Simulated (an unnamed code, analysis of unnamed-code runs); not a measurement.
# The self-interstitial Zn_i (6-fold void) in Li2ZnCl4 (Fd-3m) at charge +1, part 2 of 2

Aim: the structure, spin and electronic states of Zn_i (6-fold void) in Li2ZnCl4 (Fd-3m) with charge +1. The model is a cell of 56 host atoms with 1 Zn put in.

unnamed code; plane-wave PAW DFT, PBEsol; relaxation and single points of a defect supercell at fixed charge in a uniform background.

So far: Set-up; Relaxing the atoms, PBEsol.

## (3) Single point

Level of this step: plane-wave PAW DFT, PBEsol; single point of a charged defect supercell on the structure relaxed with PBEsol; PAW set soft_1 (unnamed code).

This run also reports how far each state near the gap is spread, and the spin density at the nuclei.

The input, qp1_M1.point/input.yaml:

```yaml
crystal:
  checkpoint: "../qp1_M1.relax_smeared.run"
  host: checkpoint
total_charge: 1
basis:
  ecutwfc: 420
  xc_grid: 2
hamiltonian:
  xc: pbesol
  pseudopotentials: { kind: paw, paw: { folder: soft_1 }, xc_functional: pbe }
kpoints:
  mp_grid: { grid: [1, 1, 1] }
magnetization:
  spin_polarized: true
  initial_magnetization: 1
  spin_locking: { lock_magnetization: hard }
scf:
  occupations: { method: fermi_dirac, width: 0.01 }
  max_iter: 80
output:
  forces: true
  eigenvalues: true
  charged_corrections:
    epsilon: 3.24
    static_epsilon: 8.04
    defect_position: [0.5, 0.5, 0.753276]
  eigenstates: { localisation: true }
  populations: true
  efg: {}
  band_densities: [{ bands: [v1, v1] }, { bands: [c1, c1] }]
  write_density: true
  write_potential: true
  volumetric_format: npy
checkpoint:
  read: "../qp1_M1.relax_smeared.run"
  write: "../qp1_M1.point.run"
  compress: false
  write_wavefunctions: false
  write_every: 100000
```

Launch:

```console
$ dft run input.yaml --threads 4 --pin off --max-ram 7536MiB --backend cpu --events-out ev --progress --plain --runs-dir out
```

Numbers of over 12 decimals in the logs are rounded to 6 here.

Log:

```text
[...]
crystal.checkpoint: the structure is that of <dir>, a `relax` run, at its step 10: its result, under pbesol at a charge of 1 e; 57 atoms read, 0 with a starting moment; crystal.structure_sha256 for this input is
[...]
Crystal: 57 atoms, lattice volume = 1071.315 Å³
Basis set: ecut = 420 eV, 20863 PW (Γ), exchange–correlation on 144×144×144 points (8 copies of the dense FFT grid, shifted against one another)
Bands: 247, of which v1, the nominal top of the filled ones, is band 190 counted from 1 (189 counted from 0)
Symmetry: 1 space group operations
[...]
k-points: 1
[...]
Stability of the state it starts from, as read at its close in the collinear treatment: not read negative (Ritz values of 1 − χ₀K, real part plus size of imaginary part, from 1.1 to 1.4, by its mixing steps under no symmetry); [...]
Starting moments: Σ|m| = 1 μB on 57 of 57 sites; this step starts from the density that it was given
[...]
SCF iter   1: F=—  HF=-66809.935353 eV  |F-HF|=—  |Δ(HF+E_count)|=         —  Δρ=1.02e-6 (↑1.02e-6 ↓1.00e-6)  dr2=5.92e-8  dr2_m=3.39e-11  M=1.000 μB ∫|m|=1.067 μB  β_m=0.30  ethr=4.94e-11  ⟨swp⟩=4.5  Hψ=1208  notcnv=0
[...]
SCF iter   2: F=-66809.935353 eV  HF=-66809.935353 eV  |F-HF|=1.02e-8  |Δ(HF+E_count)|=   7.92e-9  Δρ=6.54e-7 (↑6.54e-7 ↓6.43e-7)  dr2=2.53e-8  dr2_m=1.76e-11  M=1.000 μB ∫|m|=1.067 μB  ethr=1.56e-11  ⟨swp⟩=7.0  Hψ=2462  notcnv=0
SCF 1 converged in 2 iterations: F = -66809.935353 eV  dr2 = 2.53e-8
[...]
SCF converged after 2 iterations
[...]
Magnetization: 1.0000 μB (190.0000 up, 189.0000 down)
Absolute magnetization: 1.0784 μB (∫|ρ↑−ρ↓|, with the PAW one-centre terms)
[...]
Per-site moments (μB) at R_I (Å): [(0.00018787, 0.966984), (0.000520297, 1.022504), (0.000519603, 1.022520), [... 54 left out ...]
Free energy (F): -66809.935353 eV
[...]
Internal energy: -66809.935353 eV  (E = F + TS)
E sigma→0 (E₀):  -66809.935353 eV
Fermi energy:    5.139112 (↑ 5.739331, ↓ 3.901253) eV
[...]
--- Forces (eV/Å), atoms counted from 1 ---
  atom   1  Li    -0.00032953    -0.00000673     0.00023399
  atom   2  Li     0.00051716     0.00025562     0.00014218
  [... 9 atoms left out ...]
  atom  12  Li     0.00002007     0.00057383     0.00157077
  [... 7 atoms left out ...]
  atom  20  Zn    -0.00026769     0.00048890     0.00260196
  [... 1 atom left out ...]
  atom  22  Zn    -0.00030610     0.00038108    -0.00150521
  atom  23  Zn     0.00014445    -0.00058013    -0.00171107
  [... 2 atoms left out ...]
  atom  26  Cl     0.00190904    -0.00133843     0.00240619
  [... 2 atoms left out ...]
  atom  29  Cl     0.00009972    -0.00019061     0.00146817
  [... 18 atoms left out ...]
  atom  48  Cl    -0.00133040    -0.00132339     0.00006626
  [... 2 atoms left out ...]
  atom  51  Cl    -0.00118882     0.00188768     0.00267555
  [... 5 atoms left out ...]
  atom  57  Zn     0.00160794     0.00136641    -0.00320016
  max |Σ_I F_I| component: 9.77e-6 eV/Å
--- PAW observables at the nuclei: V_zz in 10²¹ V/m², potentials from the cell's mean, atoms counted from 1 ---
  atom   1  Li V_zz =    +0.104954   η = 0.0256   by run symmetry: allowed
            electrostatic potential = -165.937826 V   contact ρ = 92.917062 e/Å³   contact ρ_s (e/Å³): all electrons +0.000350, valence +0.000364
  [... 20 lines on atoms farther from the defect left out ...]
  atom  12  Li V_zz =    +0.104843   η = 0.0271   by run symmetry: allowed
[...]
atom  20  Zn V_zz =   +10.023649   η = 0.3199   by run symmetry: allowed
[...]
atom  22  Zn V_zz =    +4.064722   η = 0.1078   by run symmetry: allowed
[...]
atom  23  Zn V_zz =    +4.066801   η = 0.1073   by run symmetry: allowed
[...]
atom  26  Cl V_zz =   -10.117537   η = 0.5995   by run symmetry: allowed
[...]
atom  29  Cl V_zz =   +10.004142   η = 0.3952   by run symmetry: allowed
[...]
atom  48  Cl V_zz =    +9.996447   η = 0.3976   by run symmetry: allowed
[...]
atom  51  Cl V_zz =   -10.112030   η = 0.5998   by run symmetry: allowed
[...]
atom  57  Zn V_zz =    +4.740648   η = 0.3369   by run symmetry: allowed
[...]
--- Charged-cell corrections in eV (Makov–Payne, q = +1.000 e, ε = 3.240 of the electrons, 8.040 with the ions) ---
[...]
E_corr1          = +0.616182  (monopole, q²α_M/2εL)
  F Makov-Payne    = n/a  (the rows are of the electrons' constant alone; dft place-levels tells what screens the charge)
[...]
--- Band table (eV) ---
[...]
--- Löwdin populations: 57 sites ---
  site symbol       q [e]    m [muB]
     0     Li      2.3458     0.0003
     1     Li      2.3488     0.0009
  [... 9 atoms left out ...]
    11     Li      2.3457     0.0003
  [... 7 atoms left out ...]
    19     Zn     10.9178     0.2943
  [... 1 atom left out ...]
    21     Zn     10.6054     0.0001
    22     Zn     10.6054     0.0001
  [... 2 atoms left out ...]
    25     Cl      7.5752     0.0075
  [... 2 atoms left out ...]
    28     Cl      7.5565     0.1027
  [... 18 atoms left out ...]
    47     Cl      7.5565     0.1029
  [... 2 atoms left out ...]
    50     Cl      7.5752     0.0075
  [... 5 atoms left out ...]
    56     Zn     10.8123     0.1671
  spilling = 0.007044 (of n_electrons = 379.000000)
--- Band densities, each state counted as filled ---
  window                                       electrons  max residual (eV)  cut levels
  bands: [v1, v1]                    1.000000 + 1.000000             1.4e-5           0
  bands: [c1, c1]                    1.000000 + 1.000000             2.0e-5           0
```

Wall time 20 s (4 threads of Arm Neoverse V1, shared host); peak memory 1.6 GiB.

States next to the filling edge at the first k-point, on the run's own zero (eigenstates.tsv). The participation number counts the atoms that a state is spread over, of 57; bands count from 0.

| spin | band | energy (eV) | occupation | participation | largest share on | share |
| --- | --- | --- | --- | --- | --- | --- |
| down | 183 | 2.192 | 1.00 | 18.0 | Cl36 | 0.12 |
| down | 184 | 2.219 | 1.00 | 22.8 | Cl50 | 0.06 |
| down | 185 | 2.226 | 1.00 | 19.9 | Cl32 | 0.09 |
| down | 186 | 2.333 | 1.00 | 34.6 | Cl30 | 0.04 |
| down | 187 | 2.383 | 1.00 | 35.4 | Cl42 | 0.04 |
| down | 188 | 2.410 | 1.00 | 32.8 | Cl27 | 0.05 |
| down | 189 | 5.391 | 0.00 | 6.9 | Zn20 | 0.28 |
| down | 190 | 6.598 | 0.00 | 19.3 | Zn22 | 0.11 |
| down | 191 | 7.358 | 0.00 | 19.9 | Zn57 | 0.10 |
| down | 192 | 7.817 | 0.00 | 14.2 | Zn57 | 0.16 |
| down | 193 | 8.230 | 0.00 | 8.6 | Zn23 | 0.21 |
| up | 184 | 2.215 | 1.00 | 23.2 | Cl50 | 0.06 |
| up | 185 | 2.223 | 1.00 | 19.9 | Cl32 | 0.09 |
| up | 186 | 2.327 | 1.00 | 34.2 | Cl30 | 0.04 |
| up | 187 | 2.376 | 1.00 | 35.1 | Cl42 | 0.04 |
| up | 188 | 2.401 | 1.00 | 32.9 | Cl27 | 0.05 |
| up | 189 | 4.887 | 1.00 | 6.5 | Zn20 | 0.28 |
| up | 190 | 6.592 | 0.00 | 19.3 | Zn22 | 0.11 |
| up | 191 | 7.271 | 0.00 | 20.4 | Zn57 | 0.10 |
| up | 192 | 7.723 | 0.00 | 14.4 | Zn57 | 0.16 |
| up | 193 | 8.218 | 0.00 | 9.6 | Zn23 | 0.20 |
| up | 194 | 8.281 | 0.00 | 19.3 | Zn21 | 0.11 |

Under PBEsol at the zone centre alone, the highest filled state is spin up, spread over 6 of 57 atoms, and the lowest empty one, 0.50 eV above it, is spin down, spread over 7 of 57 atoms.

Löwdin populations of the atoms near the centre, and their excess over far atoms of the same element, which can also hold differences between inequivalent host sites (the log counts sites from 0):

| atom | distance from the centre (Å) | electrons | excess |
| --- | --- | --- | --- |
| Zn57 | 0.41 | 10.812 | 0.205 |
| Cl26 | 2.09 | 7.575 | -0.014 |
| Cl51 | 2.10 | 7.575 | -0.014 |
| Cl29 | 2.45 | 7.556 | -0.033 |
| Cl48 | 2.46 | 7.556 | -0.033 |
| Li1 | 2.76 | 2.346 | -0.002 |
| Li12 | 2.77 | 2.346 | -0.002 |
| Zn20 | 2.86 | 10.918 | 0.310 |

The largest moments in the atoms' spheres: Zn20 0.11, Cl48 0.10, Cl29 0.10, Zn57 0.08, Cl38 0.04, Cl43 0.04 μB.

Contact couplings A = (2/3) μ0 ge μB gN μN ρs / (2S h), for each element's most abundant magnetic isotope:

| atom | isotope | distance from the centre (Å) | contact spin density (e/Å³) | A (MHz) |
| --- | --- | --- | --- | --- |
| Zn20 | 67Zn | 2.86 | 17.7 | 735.5 |
| Zn57 | 67Zn | 0.41 | 8.05 | 334.2 |
| Cl48 | 35Cl | 2.46 | 1.82 | 118.6 |
| Cl29 | 35Cl | 2.45 | 1.82 | 118.4 |
| Cl38 | 35Cl | 4.39 | 0.760 | 49.4 |
| Cl43 | 35Cl | 4.39 | 0.760 | 49.3 |
| Zn17 | 67Zn | 7.67 | 1.15 | 47.9 |
| Zn18 | 67Zn | 5.77 | 0.850 | 35.3 |
| Zn19 | 67Zn | 5.78 | 0.850 | 35.3 |
| Cl32 | 35Cl | 5.57 | 0.331 | 21.5 |

Spin density in the ac plane at fractional y = 0.500, through the centre, with atoms of Zn within 0.45 Å of it.

Ten even steps from '_' (-0.03 e/Å³) to '@' (0.12 e/Å³), each cell a mean:
```
................::::::--++**++****==--::::................
..................::::--++%%@@@@##==::::::................
....................::::==**####**--::::..................
....................::::--------==--::....................
....................::::::--##++--::::....................
......................::::::::::::::::....................
..........................................................
..........................................................
::........................................................
::::::..............................................::::::
::::::::..........................................::::::::
..::::::::........................................::::::..
..::::::..........................................::::::..
::::::::............................................::::::
::::::................................................::::
::......................................................::
..........................................................
..........................................................
..........................................................
..........................................................
..........................................................
......................::::......::::::....................
..................::::::--..____::::::::..................
..................::::--==--**======::::::................
```
Columns run along a (10.2 Å), rows up along c (10.2 Å). Atoms in or near the plane, at fractional coordinates: Zn at (0.00, 0.49), Zn at (0.50, 0.03), Zn at (0.50, 0.79).

Valence density in the ac plane at fractional y = 0.500, through the centre, with atoms of Zn within 0.45 Å of it. It is the smooth field of the valence electrons, not physical close to the nuclei.

Values in e/Å³, 13 rows by 16 columns, each cell a mean:
```
 0  0  0  0  0  0  0  1  1  0  0  0  0  0  0  0
 0  0  0  0  0  0  0  1  1  0  0  0  0  0  0  0
 0  0  0  0  0  0  0  8 18  1  0  0  0  0  0  0
 0  0  0  0  0  0  0  1  1  0  0  0  0  0  0  0
 0  0  0  0  0  0  0  0  0  0  0  0  0  0  0  0
 1  0  0  0  0  0  0  0  0  0  0  0  0  0  0  1
18  1  0  0  0  0  0  0  0  0  0  0  0  0  0  8
 1  0  0  0  0  0  0  0  0  0  0  0  0  0  0  1
 0  0  0  0  0  0  0  0  0  0  0  0  0  0  0  0
 0  0  0  0  0  0  0  0  0  0  0  0  0  0  0  0
 0  0  0  0  0  0  0  0  0  0  0  0  0  0  0  0
 0  0  0  0  0  0  0  1  1  0  0  0  0  0  0  0
 0  0  0  0  0  0  0  8 18  1  0  0  0  0  0  0
```
Columns run along a (10.2 Å), rows up along c (10.2 Å). Atoms in or near the plane, at fractional coordinates: Zn at (0.00, 0.49), Zn at (0.50, 0.03), Zn at (0.50, 0.79).

Electrostatic potential energy in the ac plane at fractional y = 0.500, through the centre, with atoms of Zn within 0.45 Å of it. With pseudopotentials it is smooth inside the atoms' cores, unlike the true potential.

Ten even steps from '_' (-40 eV) to '@' (9 eV), each cell a mean:
```
@@@@@@@@@@@@@@@@@@@@@@@@##==..::++%%@@@@@@@@@@@@@@@@@@@@@@
@@@@@@@@@@@@@@@@@@@@@@@@@@%%##%%%%@@@@@@@@@@@@@@@@@@@@@@@@
@@@@@@@@@@@@@@@@@@@@@@@@%%##****%%@@@@@@@@@@@@@@@@@@@@@@@@
@@@@@@@@@@@@@@@@@@@@@@@@##::__..==%%@@@@@@@@@@@@@@@@@@@@@@
@@@@@@@@@@@@@@@@@@@@@@%%==______..**@@@@@@@@@@@@@@@@@@@@@@
@@@@@@@@@@@@@@@@@@@@@@%%++______::##@@@@@@@@@@@@@@@@@@@@@@
@@@@@@@@@@@@@@@@@@@@@@@@%%++--==**%%@@@@@@@@@@@@@@@@@@@@@@
@@@@@@@@@@@@@@@@@@@@@@@@@@%%%%%%%%@@@@@@@@@@@@@@@@@@@@@@@@
@@@@@@@@@@@@@@@@@@@@@@@@@@@@@@@@@@@@@@@@@@@@@@@@@@@@@@@@@@
##%%@@@@@@@@@@@@@@@@@@@@@@@@@@@@@@@@@@@@@@@@@@@@@@@@@@%%%%
..--##@@@@@@@@@@@@@@@@@@@@@@@@@@@@@@@@@@@@@@@@@@@@@@%%**::
____==%%@@@@@@@@@@@@@@@@@@@@@@@@@@@@@@@@@@@@@@@@@@@@##::__
____==%%@@@@@@@@@@@@@@@@@@@@@@@@@@@@@@@@@@@@@@@@@@@@##::__
::==##@@@@@@@@@@@@@@@@@@@@@@@@@@@@@@@@@@@@@@@@@@@@@@%%**::
%%%%@@@@@@@@@@@@@@@@@@@@@@@@@@@@@@@@@@@@@@@@@@@@@@@@@@@@%%
@@@@@@@@@@@@@@@@@@@@@@@@@@@@@@@@@@@@@@@@@@@@@@@@@@@@@@@@@@
@@@@@@@@@@@@@@@@@@@@@@@@@@@@@@@@@@@@@@@@@@@@@@@@@@@@@@@@@@
@@@@@@@@@@@@@@@@@@@@@@@@@@@@@@@@@@@@@@@@@@@@@@@@@@@@@@@@@@
@@@@@@@@@@@@@@@@@@@@@@@@@@@@@@@@@@@@@@@@@@@@@@@@@@@@@@@@@@
@@@@@@@@@@@@@@@@@@@@@@@@@@@@@@@@@@@@@@@@@@@@@@@@@@@@@@@@@@
@@@@@@@@@@@@@@@@@@@@@@@@@@%%##%%%%@@@@@@@@@@@@@@@@@@@@@@@@
@@@@@@@@@@@@@@@@@@@@@@@@##==..::++%%@@@@@@@@@@@@@@@@@@@@@@
@@@@@@@@@@@@@@@@@@@@@@%%++______..##@@@@@@@@@@@@@@@@@@@@@@
@@@@@@@@@@@@@@@@@@@@@@%%++______..##@@@@@@@@@@@@@@@@@@@@@@
```
Columns run along a (10.2 Å; values clipped at the 3rd and 97th percentile), rows up along c (10.2 Å). Atoms in or near the plane, at fractional coordinates: Zn at (0.00, 0.49), Zn at (0.50, 0.03), Zn at (0.50, 0.79).

From the caveats of place-levels on the PBEsol run of this state at the zone centre alone, each cut to its opening words:

- charge +1 (1 μB): its only k-point is the zone centre, where a defect's energies can be off by tenths of an eV or more
- charge +1 (1 μB): its alignment with the host at atomic sites is doubtful: the mean over the far sites moves by +0.0588 eV from their farther parts to their nearer, more than [...]
- charge +1 (1 μB): its displacements don't fall off away from the defect: farther atoms stand 0.033 Å off the host's places

## (4) Summary of results

```
charge                                                                 : +1
total moment                                                           : 1.00 μB, locked in the input
energy gained in the first finished relaxation of this state as set up : 2.47 eV, from the start as set up
largest displacement from the places given at the start                : 0.53 Å
neighbours of Zn57                                                     : Cl 2.32, Cl 2.32, Cl 2.36, Cl 2.36, Zn 2.45, Li 3.02, Li 3.02 Å
correction by place-levels, image charge and alignment (PBEsol)        : 0.46 eV
highest filled state at the first k-point                              : spin up, spread over 6 of 57 atoms
lowest empty state at the first k-point                                : 0.50 eV above it, spin down, spread over 7 of 57 atoms
largest contact hyperfine coupling                                     : 736 MHz (67Zn, Zn20)
```

At charge +1 the cell relaxes by 2.47 eV from its start (a figure that depends in part on that start) in its first finished relaxation; after the last one (PBEsol) atoms stand up to 0.53 Å from the places given at the start; at the first k-point the highest filled state is spread over 6 of 57 atoms and the lowest empty one lies 0.50 eV above it. place-levels (PBEsol) holds charge +1 at 1 μB, and puts (+1/0) at 2.38 eV above the valence top, with a gap of 4.19 eV. The energy fell by 2.470 eV from the randomly displaced start; against the sites as typed, Li12 ends farthest off, by 0.53 Å, once the mean shift is taken out. Against a neutral run at the same places, place-levels reads the difference in charge as narrow (1.67 Å where it is widest against the cell, wide from 1.77 Å); the carrier so read can be that of either run. Keep in mind: sampling at the zone centre alone can move energies of charged and open-shell states by tenths of an eV or more in cells of this size; PBEsol makes the gap too small and tends to spread out bound carriers.

[Logs are printed without paths, hosts, clocks, repeated set-up lines and the standing remarks that a program may print on its own settings, such as how far it seeks lower states.]

[Hosts, paths, dates, database ids (printed as entryN), source tags and the programs' standing remarks are cut or masked in the printed files.]

[A defect's name tells the site on which it was built; relaxed atoms can leave that site.]

[For some hosts the program warned that the k-mesh of the response run may be too coarse for force constants and the static dielectric constant; such warnings are not shown here.]
